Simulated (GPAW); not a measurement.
**RbO (Immm): G0W0 on several meshes in GPAW**

How does the mesh move the gap of RbO (Immm)?

Program: GPAW 26.7.0. Level of theory: LDA and many-body steps on it, plane waves. Results are calculated unless marked as measured.

Most raw output is cut from this account.

The database entry behind the starting cell has ideal inner coordinates that were not refined, so it need not match the best structure at ambient conditions.

### Step 1. Starting point

Symmetry: Immm, No. 71, orthorhombic system. Conventional cell: a = 4.201 Å, b = 5.983 Å, c = 7.075 Å, α = 90.00°, β = 90.00°, γ = 90.00°. Rb has 6 O at 2.85 to 2.86 Å nearest. Nearest to O lie 1 O at 1.50 Å and 6 Rb at 2.85 to 2.86 Å. Farther neighbours and most contacts between anions are not listed.

Coordinates:

```cif
data_structure
_symmetry_space_group_name_H-M 'Immm'
_symmetry_Int_Tables_number 71
_cell_length_a 4.2010
_cell_length_b 5.9830
_cell_length_c 7.0750
_cell_angle_alpha 90.000
_cell_angle_beta 90.000
_cell_angle_gamma 90.000
_cell_volume 177.83
loop_
_atom_site_label
_atom_site_type_symbol
_atom_site_symmetry_multiplicity
_atom_site_Wyckoff_symbol
_atom_site_fract_x
_atom_site_fract_y
_atom_site_fract_z
_atom_site_occupancy
Rb1 Rb 4 i 0.00000 0.00000 0.75000 1
O1 O 4 g 0.50000 0.12500 0.50000 1
```

The cell and positions come from the Crystallography Open Database and are kept as given unless a step says otherwise.

### Step 2. Empty states on the mesh, 4×4×4 mesh, 154 bands

This step: GPAW 26.7.0; DFT, LDA, plane waves, PAW.

The sums over transitions need many empty states on a uniform mesh; this step solves for them.

run.py reads:

```python
import json
import numpy as np
from gpaw.mpi import world
from gpaw import GPAW

calc = GPAW('gs.gpw').fixed_density(kpts={'size': (4, 4, 4), 'gamma': True},
    nbands=179,
    convergence={'bands': 154},
    txt='nscf.txt')
calc.write('full.gpw', mode='all')
res = {}
kpts = calc.get_ibz_k_points()
res['kpts'] = kpts
res['eigenvalues'] = [calc.get_eigenvalues(kpt=k) for k in range(len(kpts))]
res['n_electrons'] = calc.get_number_of_electrons()

if world.rank == 0:
    with open('result.json', 'w') as f:
        json.dump(res, f, default=lambda x: x.tolist())
```

Run with:

```
mpirun -n 4 gpaw python run.py
```

The job ended after 74 s (4 MPI ranks of Arm Neoverse V2, shared host; peak memory 1 GiB; 4.9 min of CPU time).

Numbers from this step:

| Quantity | Value |
| --- | --- |
| gap | 1.615 eV |
| k of the valence top | 0, 0, 0 |
| k of the conduction bottom | 0, 0, 0 |
| least direct gap | 1.615 eV |
| k points computed | 18 |
| lowest point of the top converged band, above the valence top | 70.7610 eV |

On this mesh the gap is 1.615 eV.

### Step 3. 4×4×4

Now the one-shot GW correction: screening in the RPA, then the self-energy of the levels asked for.

This step: G0W0 on LDA, plane waves, PAW.

run.py reads:

```python
import json
import numpy as np
from gpaw.mpi import world
from gpaw.response.g0w0 import G0W0

gw = G0W0('full.gpw',
    filename='gw',
    kpts=[0],
    bands=(13, 17),
    ecut=48,
    nbands=67,
    integrate_gamma='WS',
    ppa=True)
gw.calculate()
res = {mode: {k: v for k, v in r.items() if k != 'sigma_eskwn'}
       for mode, r in gw.all_results.items()}

if world.rank == 0:
    with open('result.json', 'w') as f:
        json.dump(res, f, default=lambda x: x.tolist())
```

Run with:

```
mpirun -n 4 gpaw python run.py
```

It took 57 s on 4 MPI ranks; peak memory 1.4 GiB; 3.8 min of CPU time.

Numbers from this step:

* G0W0 gap on the points computed: 3.554 eV
* least direct G0W0 gap on the computed points: 3.554 eV
* Z at the valence top: 0.7914
* Z at the conduction bottom: 0.8695
* starting gap on the mesh: 1.615 eV
* k of the valence top: 0, 0, 0
* k of the conduction bottom: 0, 0, 0

The gap on the mesh goes from 1.61 eV to 3.55 eV, a correction of +1.94 eV.

### Step 4. Empty states on the mesh, 2×2×2 mesh, 77 bands

This step: DFT, LDA, plane waves, PAW.

run.py reads:

```python
import json
import numpy as np
from gpaw.mpi import world
from gpaw import GPAW

calc = GPAW('gs.gpw').fixed_density(kpts={'size': (2, 2, 2), 'gamma': True},
    nbands=89,
    convergence={'bands': 77},
    txt='nscf.txt')
calc.write('full.gpw', mode='all')
res = {}
kpts = calc.get_ibz_k_points()
res['kpts'] = kpts
res['eigenvalues'] = [calc.get_eigenvalues(kpt=k) for k in range(len(kpts))]
res['n_electrons'] = calc.get_number_of_electrons()

if world.rank == 0:
    with open('result.json', 'w') as f:
        json.dump(res, f, default=lambda x: x.tolist())
```

Run with:

```
mpirun -n 4 gpaw python run.py
```

It took 12 s on 4 MPI ranks; peak memory 0.75 GiB.

This step gave:

- gap: 1.615 eV
- k of the valence top: 0, 0, 0
- k of the conduction bottom: 0, 0, 0
- least direct gap: 1.615 eV
- k points computed: 5
- lowest point of the top converged band, above the valence top: 40.23 eV

On this mesh the gap is 1.615 eV.

### Step 5. 2×2×2

This step: G0W0 on LDA, plane waves, PAW.

run.py reads:

```python
import json
import numpy as np
from gpaw.mpi import world
from gpaw.response.g0w0 import G0W0

gw = G0W0('full.gpw',
    filename='gw',
    kpts=[0],
    bands=(13, 17),
    ecut=48,
    nbands=67,
    integrate_gamma='WS',
    ppa=True)
gw.calculate()
res = {mode: {k: v for k, v in r.items() if k != 'sigma_eskwn'}
       for mode, r in gw.all_results.items()}

if world.rank == 0:
    with open('result.json', 'w') as f:
        json.dump(res, f, default=lambda x: x.tolist())
```

Run with:

```
mpirun -n 4 gpaw python run.py
```

Run time: 7.1 s. Hardware: 4 MPI ranks; peak memory 1 GiB; 28 s of CPU time.

Numbers from this step:

```yaml
g0w0_gap_on_the_points_computed: 3.618 eV
least_direct_g0w0_gap_on_the_computed_points: 3.618 eV
z_at_the_valence_top: 0.7917
z_at_the_conduction_bottom: 0.8680
starting_gap_on_the_mesh: 1.615 eV
k_of_the_valence_top: 0, 0, 0
k_of_the_conduction_bottom: 0, 0, 0
```

Against G0W0 in GPAW (4×4×4 mesh, 67 bands, screening to 48 eV, Godby-Needs plasmon pole), the gap moves by +0.064 eV.

### Step 6. Side by side

Times are wall times on 4 MPI ranks of Arm Neoverse V2, shared host, good to a factor of about two.

```csv
run,mesh,bands,screening cutoff (eV),DFT gap (eV),gap on the mesh (eV),direct (eV),time
4×4×4,4×4×4,67,48,1.615,3.554,3.554,57 s
2×2×2,2×2×2,67,48,1.615,3.618,3.618,7.1 s
```

### Step 7. Outcome

| Quantity | Value |
| --- | --- |
| 4×4×4 | 3.554 eV |
| 2×2×2 | 3.618 eV |
| known limits | not at the basis limit; no spin-orbit coupling; coarse k mesh |

What this shows: 2×2×2: +0.064 eV against 4×4×4. Bands and cutoff are finite, so the gap is not at the basis limit. The miss can reach some tenths of an eV and take either sign; the mesh is an error of its own. These stock PAW sets were not made for GW. In the G0W0 runs levels were corrected at 1 k point alone, so a gap called «on the mesh» is the least over those, and an edge elsewhere would be missed. A denser mesh or path gives a starting gap of 1.52 eV: the GW mesh misses a band edge, so its gaps are not the fundamental one. The many-body steps are scalar-relativistic: spin-orbit coupling is not in them.

[Paths, hosts, dates, memory and timing lines, banners, echoed tables and standing remarks are left out of the program output.]

[Logs are printed without paths, hosts, clocks, repeated set-up lines and the standing remarks that a program may print on its own settings, such as how far it seeks lower states.]

[Runs of the session that timed out or met a known fault of the program may be left out.]

[Hosts, paths, dates, database ids (printed as entryN), source tags and the programs' standing remarks are cut or masked in the printed files.]
